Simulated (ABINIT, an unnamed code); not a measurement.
# AlN (Fm-3m): elastic constants by linear response

Aim: elastic and dielectric response of AlN (Fm-3m).

Program: ABINIT 10.8.3. Level of theory: DFT LDA, scalar-relativistic, plane waves, PseudoDojo stringent norm-conserving pseudopotentials. Results are calculated unless marked as measured.

### Step 1. Starting point

Symmetry: Fm-3m, No. 225, cubic system. Conventional cell: a = 4.069 Å, b = 4.069 Å, c = 4.069 Å, α = 90.00°, β = 90.00°, γ = 90.00°. Al has 6 N at 2.03 Å nearest. Nearest to N lie 6 Al at 2.03 Å. Farther neighbours and most contacts between anions are not listed.

Coordinates:

```cif
data_structure
_symmetry_space_group_name_H-M 'P 1'
_symmetry_Int_Tables_number 1
_cell_length_a 2.8772
_cell_length_b 2.8772
_cell_length_c 2.8772
_cell_angle_alpha 60.000
_cell_angle_beta 60.000
_cell_angle_gamma 60.000
_cell_volume 16.84
loop_
_atom_site_label
_atom_site_type_symbol
_atom_site_fract_x
_atom_site_fract_y
_atom_site_fract_z
_atom_site_occupancy
Al1 Al 0.50000 0.50000 0.50000 1
N2 N 0.00000 0.00000 0.00000 1
```

### Step 2. A probe with smearing

A first run with smearing and empty bands tells whether the crystal has a gap, which decides between fixed occupations and smearing later on.

probe.abi

```
# ground state
tolvrs 1.0d-08
prtden 1
prtwf 1

# basis, mesh and filling
ecut 36.0
ecutsm 0.5
ngkpt 8 8 8
nshiftk 1
shiftk 0.0 0.0 0.0
istwfk *1
occopt 7
tsmear 0.005
nband 9
nstep 100
diemac 9.0
prtebands 0
prtgsr 0
useylm 1

# cell and atoms
acell 3*1.0 Angstrom
rprim 
    -2.034518 0.0 2.034518
    0.0 2.034518 2.034518
    -2.034518 2.034518 0.0
ntypat 2
znucl 13 7
natom 2
typat 1 2
xred 
    0.5 0.5 0.5
    0.0 0.0 0.0
pp_dirpath "./pseudo"
pseudos "Al.upf, N.upf"
```

On the command line:

```sh
OMP_NUM_THREADS=1 mpirun -n 2 abinit probe.abi > probe.log
```

Numbers of over 12 decimals in the logs are rounded to 6 here.

probe.abo, the main output file:

```text
[banners, grids, parts of the stress and lines that vanish by symmetry left out]
- input  file    -> probe.abi
- output file    -> probe.abo
- root for input  files -> probei
[...]
Symmetries : space group Fm -3 m (#225); Bravais cF (face-center cubic)
[...]
mpw =        1211          nfft =       27000          nkpt =          29
[...]
== DATASET  1 ==================================================================
[...]
cutoff_energies: {ecut:  36.0, pawecutdg:  -1.0, }
[...]
ETOT  1  -12.726392355621    -1.273E+01 1.032E-01 3.618E+02
 ETOT  2  -12.742093401581    -1.570E-02 9.812E-03 3.013E+02
 ETOT  3  -12.835021608790    -9.293E-02 4.045E-03 6.024E-01
 ETOT  4  -12.835200963082    -1.794E-04 2.507E-03 1.241E-02
 ETOT  5  -12.835204173290    -3.210E-06 4.574E-04 9.090E-05
 ETOT  6  -12.835204199584    -2.629E-08 9.277E-04 1.093E-06
 ETOT  7  -12.835204199995    -4.112E-10 1.268E-04 1.358E-08
 ETOT  8  -12.835204200000    -5.404E-12 3.602E-04 5.379E-12
 At SCF step    8       vres2   =  5.38E-12 < tolvrs=  1.00E-08 =>converged.
[...]
sigma(1 1)=  4.12441335E-04  sigma(3 2)=  0.00000000E+00
  sigma(2 2)=  4.12441335E-04  sigma(3 1)=  0.00000000E+00
  sigma(3 3)=  4.12441335E-04  sigma(2 1)=  0.00000000E+00
[...]
convergence: {deltae: -5.404E-12, res2:  5.379E-12, residm:  3.602E-04, diffor: null, }
etotal    :  -1.28352042E+01
[...]
sigma(1 1)=  4.12441335E-04  sigma(3 2)=  0.00000000E+00
  sigma(2 2)=  4.12441335E-04  sigma(3 1)=  0.00000000E+00
  sigma(3 3)=  4.12441335E-04  sigma(2 1)=  0.00000000E+00
[...]
- sigma(1 1)=  1.21344430E+01  sigma(3 2)=  0.00000000E+00
- sigma(2 2)=  1.21344430E+01  sigma(3 1)=  0.00000000E+00
- sigma(3 3)=  1.21344430E+01  sigma(2 1)=  0.00000000E+00
[...]
fcart     -0.0000000000E+00 -0.0000000000E+00 -0.0000000000E+00
           strten      4.1244133501E-04  4.1244133501E-04  4.1244133501E-04
================================================================================

[key lines of the parts left out:]
pressure_GPa:  -1.2134E+01
```

It took 5.2 s on 2 MPI ranks of Arm Neoverse V2, shared host; 10 s of CPU time.

This step gave:

- volume per atom: 8.421 Å³
- pressure: -12.13 GPa
- gap on the k-mesh: 4.303 eV

A gap of 4.3 eV opens on this mesh, so the crystal is taken as an insulator.

### Step 3. Relaxation

Frequencies change by per cents with a per cent of volume, so the structure is first brought to rest at this level of theory.

relax.abi

```
# relaxation
ionmov 2
optcell 2
dilatmx 1.08
ntime 40
tolmxf 1.0d-05
tolvrs 1.0d-14
prtwf 0
prtden 0
chksymtnons 0

# basis, mesh and filling
ecut 36.0
ecutsm 0.5
ngkpt 8 8 8
nshiftk 1
shiftk 0.0 0.0 0.0
istwfk *1
occopt 1
nband 4
nstep 100
diemac 9.0
prtebands 0
prtgsr 0
useylm 1

# cell and atoms
acell 3*1.0 Angstrom
rprim 
    -2.034518 0.0 2.034518
    0.0 2.034518 2.034518
    -2.034518 2.034518 0.0
ntypat 2
znucl 13 7
natom 2
typat 1 2
xred 
    0.5 0.5 0.5
    0.0 0.0 0.0
pp_dirpath "./pseudo"
pseudos "Al.upf, N.upf"
```

On the command line:

```sh
OMP_NUM_THREADS=1 mpirun -n 2 abinit relax.abi > relax.log
```

relax.abo, the main output file:

```text
[banners, grids, parts of the stress and lines that vanish by symmetry left out]
- input  file    -> relax.abi
- output file    -> relax.abo
- root for input  files -> relaxi
[...]
Symmetries : space group Fm -3 m (#225); Bravais cF (face-center cubic)
[...]
mpw =        1490          nfft =       32768          nkpt =          29
[...]
== DATASET  1 ==================================================================
[...]
cutoff_energies: {ecut:  36.0, pawecutdg:  -1.0, }
[...]
ETOT  1  -12.721119573047    -1.272E+01 3.145E-01 3.481E+02
 ETOT  2  -12.780498803347    -5.938E-02 1.951E-04 2.128E+02
 ETOT  3  -12.834550670406    -5.405E-02 1.227E-03 2.947E+00
 ETOT  4  -12.835193676485    -6.430E-04 1.435E-05 4.348E-02
 ETOT  5  -12.835204161408    -1.048E-05 1.705E-07 5.817E-05
[...]
At SCF step   10       vres2   =  1.17E-16 < tolvrs=  1.00E-14 =>converged.
[...]
sigma(1 1)=  4.12440601E-04  sigma(3 2)=  0.00000000E+00
  sigma(2 2)=  4.12440601E-04  sigma(3 1)=  0.00000000E+00
  sigma(3 3)=  4.12440601E-04  sigma(2 1)=  0.00000000E+00
[...]
convergence: {deltae:  2.025E-13, res2:  1.169E-16, residm:  1.698E-16, diffor: null, }
etotal    :  -1.28352042E+01
[...]
ETOT  1  -12.831391336774    -1.283E+01 3.222E-02 2.227E+01
[...]
At SCF step    9       vres2   =  2.01E-16 < tolvrs=  1.00E-14 =>converged.
[...]
sigma(1 1)=  1.02138518E-04  sigma(3 2)=  0.00000000E+00
  sigma(2 2)=  1.02138518E-04  sigma(3 1)=  0.00000000E+00
  sigma(3 3)=  1.02138518E-04  sigma(2 1)=  0.00000000E+00
[...]
convergence: {deltae:  9.592E-14, res2:  2.007E-16, residm:  9.895E-18, diffor: null, }
etotal    :  -1.28362939E+01
[...]
ETOT  1  -12.835869682988    -1.284E+01 2.904E-06 2.231E+00
[...]
At SCF step    8       vres2   =  2.98E-15 < tolvrs=  1.00E-14 =>converged.
[...]
sigma(1 1)= -5.66644837E-06  sigma(3 2)=  0.00000000E+00
  sigma(2 2)= -5.66644837E-06  sigma(3 1)=  0.00000000E+00
  sigma(3 3)= -5.66644837E-06  sigma(2 1)=  0.00000000E+00
[...]
convergence: {deltae:  1.350E-13, res2:  2.978E-15, residm:  5.073E-17, diffor: null, }
etotal    :  -1.28363563E+01
[...]
ETOT  1  -12.836355139827    -1.284E+01 2.652E-09 6.104E-03
[...]
At SCF step    7       vres2   =  7.72E-15 < tolvrs=  1.00E-14 =>converged.
[...]
sigma(1 1)=  1.81429553E-07  sigma(3 2)=  0.00000000E+00
  sigma(2 2)=  1.81429553E-07  sigma(3 1)=  0.00000000E+00
  sigma(3 3)=  1.81429553E-07  sigma(2 1)=  0.00000000E+00
[...]
convergence: {deltae:  5.862E-14, res2:  7.725E-15, residm:  2.436E-17, diffor: null, }
etotal    :  -1.28363565E+01
[...]
ETOT  1  -12.836356469691    -1.284E+01 6.755E-12 5.879E-06
[...]
ETOT  5  -12.836356470973     1.776E-14 2.824E-16 1.448E-13
 ETOT  6  -12.836356470973     1.048E-13 2.949E-18 2.114E-16
 At SCF step    6       vres2   =  2.11E-16 < tolvrs=  1.00E-14 =>converged.
[...]
sigma(1 1)= -3.15357299E-10  sigma(3 2)=  0.00000000E+00
  sigma(2 2)= -3.15357298E-10  sigma(3 1)=  0.00000000E+00
  sigma(3 3)= -3.15357300E-10  sigma(2 1)=  0.00000000E+00
[...]
convergence: {deltae:  1.048E-13, res2:  2.114E-16, residm:  2.949E-18, diffor: null, }
etotal    :  -1.28363565E+01
[...]
At Broyd/MD step   5, gradients are converged :
[...]
sigma(1 1)= -3.15357299E-10  sigma(3 2)=  0.00000000E+00
  sigma(2 2)= -3.15357298E-10  sigma(3 1)=  0.00000000E+00
  sigma(3 3)= -3.15357300E-10  sigma(2 1)=  0.00000000E+00
[...]
- sigma(1 1)= -9.27813207E-06  sigma(3 2)=  0.00000000E+00
- sigma(2 2)= -9.27813205E-06  sigma(3 1)=  0.00000000E+00
- sigma(3 3)= -9.27813210E-06  sigma(2 1)=  0.00000000E+00
[...]
fcart     -0.0000000000E+00 -0.0000000000E+00 -0.0000000000E+00
           strten     -3.1535729930E-10 -3.1535729843E-10 -3.1535730017E-10
================================================================================

[key lines of the parts left out:]
pressure_GPa:   9.2781E-06
Total energy (etotal) [Ha]= -1.28363564709727E+01
```

The job ended after 7.9 s (2 MPI ranks; 16 s of CPU time).

The steps of the relaxation:

| step | energy less that of the first step (eV) | largest force (eV/Å) | volume (Å³) |
| --- | --- | --- | --- |
| 1 | 0.0000 | 0.0000 | 16.84 |
| 2 | -0.0297 | 0.0000 | 16.23 |
| 3 | -0.0314 | 0.0000 | 16.03 |
| 4 | -0.0314 | 0.0000 | 16.04 |
| 5 | -0.0314 | 0.0000 | 16.04 |

| conventional cell, symmetrised | before | after | change |
| --- | --- | --- | --- |
| a (Å) | 4.069 | 4.004 | -1.6 % |
| b (Å) | 4.069 | 4.004 | -1.6 % |
| c (Å) | 4.069 | 4.004 | -1.6 % |
| volume (Å³/atom) | 8.42 | 8.02 | -4.7 % |

Final coordinates:

```xyz
2
Lattice="-2.0019 0.0000 2.0019 0.0000 2.0019 2.0019 -2.0019 2.0019 0.0000" Properties=species:S:1:pos:R:3 pbc="T T T"
Al   -2.0019    2.0019    2.0019
N     0.0000    0.0000    0.0000
```

Read from the output:

| Property | Result |
| --- | --- |
| volume per atom | 8.022 Å³ |
| pressure | 9.28e-6 GPa |

The volume changes by -4.7 % in this run and stands -4.7 % from the first cell.

### Step 4. Self-consistent run for the response

First-order wavefunctions inherit every error of the ground state, hence the very tight tolvrs. The mesh is shifted off Γ, since shifted meshes converge sums over the zone faster. ecutsm smooths the kinetic energy at the cutoff, which the strain response needs since the basis changes with the cell.

gs.abi

```
# ground state
tolvrs 1.0d-16
prtden 1
prtwf 1

# basis, mesh and filling
ecut 36.0
ecutsm 0.5
ngkpt 6 6 6
nshiftk 4
shiftk 
    0.5 0.5 0.5
    0.5 0.0 0.0
    0.0 0.5 0.0
    0.0 0.0 0.5
istwfk *1
occopt 1
nband 4
nstep 100
diemac 9.0
prtebands 0
prtgsr 0
useylm 1

# cell and atoms
acell 3*1.0 Angstrom
rprim 
    -2.00185458 0.0 2.00185458
    0.0 2.00185458 2.00185458
    -2.00185458 2.00185458 0.0
ntypat 2
znucl 13 7
natom 2
typat 1 2
xred 
    0.5 0.5 0.5
    0.0 0.0 0.0
pp_dirpath "./pseudo"
pseudos "Al.upf, N.upf"
```

On the command line:

```sh
OMP_NUM_THREADS=1 mpirun -n 2 abinit gs.abi > gs.log
```

gs.abo, the main output file:

```text
[banners, grids, parts of the stress and lines that vanish by symmetry left out]
- input  file    -> gs.abi
- output file    -> gs.abo
- root for input  files -> gsi
[...]
Symmetries : space group Fm -3 m (#225); Bravais cF (face-center cubic)
[...]
mpw =        1128          nfft =       27000          nkpt =          28
[...]
== DATASET  1 ==================================================================
[...]
cutoff_energies: {ecut:  36.0, pawecutdg:  -1.0, }
[...]
ETOT  1  -12.733250613028    -1.273E+01 1.697E-01 3.342E+02
 ETOT  2  -12.767660426855    -3.441E-02 6.685E-05 2.293E+02
 ETOT  3  -12.836122403992    -6.846E-02 1.292E-03 9.978E-01
 ETOT  4  -12.836370648484    -2.482E-04 4.251E-06 1.620E-03
 ETOT  5  -12.836371103718    -4.552E-07 4.238E-08 1.191E-05
[...]
ETOT 11  -12.836371107960    -5.791E-13 5.714E-19 5.406E-16
 ETOT 12  -12.836371107959     4.565E-13 1.335E-20 7.468E-20
 At SCF step   12       vres2   =  7.47E-20 < tolvrs=  1.00E-16 =>converged.
[...]
sigma(1 1)= -1.86671469E-06  sigma(3 2)=  0.00000000E+00
  sigma(2 2)= -1.86671469E-06  sigma(3 1)=  0.00000000E+00
  sigma(3 3)= -1.86671469E-06  sigma(2 1)=  0.00000000E+00
[...]
convergence: {deltae:  4.565E-13, res2:  7.468E-20, residm:  1.335E-20, diffor: null, }
etotal    :  -1.28363711E+01
[...]
sigma(1 1)= -1.86671469E-06  sigma(3 2)=  0.00000000E+00
  sigma(2 2)= -1.86671469E-06  sigma(3 1)=  0.00000000E+00
  sigma(3 3)= -1.86671469E-06  sigma(2 1)=  0.00000000E+00
[...]
- sigma(1 1)= -5.49206423E-02  sigma(3 2)=  0.00000000E+00
- sigma(2 2)= -5.49206423E-02  sigma(3 1)=  0.00000000E+00
- sigma(3 3)= -5.49206423E-02  sigma(2 1)=  0.00000000E+00
[...]
fcart     -0.0000000000E+00 -0.0000000000E+00 -0.0000000000E+00
           strten     -1.8667146896E-06 -1.8667146896E-06 -1.8667146896E-06
================================================================================

[key lines of the parts left out:]
pressure_GPa:   5.4921E-02
```

It took 3.8 s on 2 MPI ranks.

Numbers from this step:

* pressure: 0.05492 GPa

The cell stands at 0.055 GPa, close enough for phonons.

### Step 5. Empty bands

Empty bands on the ground state's density check that the gap assumed so far is there in this cell.

gap.abi

```
# empty bands on the ground state's density
iscf -2
getden_filepath "gso_DEN"
tolwfr 1.0d-12
nbdbuf 2
prtwf 0

# basis, mesh and filling
ecut 36.0
ecutsm 0.5
ngkpt 8 8 8
nshiftk 1
shiftk 0.0 0.0 0.0
istwfk *1
occopt 1
nband 8
nstep 100
diemac 9.0
prtebands 0
prtgsr 0
useylm 1

# cell and atoms
acell 3*1.0 Angstrom
rprim 
    -2.00185458 0.0 2.00185458
    0.0 2.00185458 2.00185458
    -2.00185458 2.00185458 0.0
ntypat 2
znucl 13 7
natom 2
typat 1 2
xred 
    0.5 0.5 0.5
    0.0 0.0 0.0
pp_dirpath "./pseudo"
pseudos "Al.upf, N.upf"
```

On the command line:

```sh
OMP_NUM_THREADS=1 mpirun -n 2 abinit gap.abi > gap.log
```

gap.abo, the main output file:

```text
[banners, grids, parts of the stress and lines that vanish by symmetry left out]
- input  file    -> gap.abi
- output file    -> gap.abo
- root for input  files -> gapi
[...]
Symmetries : space group Fm -3 m (#225); Bravais cF (face-center cubic)
[...]
mpw =        1139          nfft =       27000          nkpt =          29
[...]
== DATASET  1 ==================================================================
[...]
cutoff_energies: {ecut:  36.0, pawecutdg:  -1.0, }
[...]
-outvars: echo values of variables after computation
            acell      1.8897261259E+00  1.8897261259E+00  1.8897261259E+00 Bohr
================================================================================
```

It took 3.5 s on 2 MPI ranks; 6.8 s of CPU time.

Numbers from this step:

```
gap on the k-mesh : 4.767 eV
```

In this cell the gap on the mesh is 4.8 eV, indirect (smallest direct 6.2 eV), so fixed occupations hold.

(Part 1 of 3 ends here.)

[Host names and launcher messages were left out of these logs when they were recorded.]

[Logs are printed without paths, hosts, clocks, repeated set-up lines and the standing remarks that a program may print on its own settings, such as how far it seeks lower states.]

[Hosts, paths, dates, database ids (printed as entryN), source tags and the programs' standing remarks are cut or masked in the printed files.]
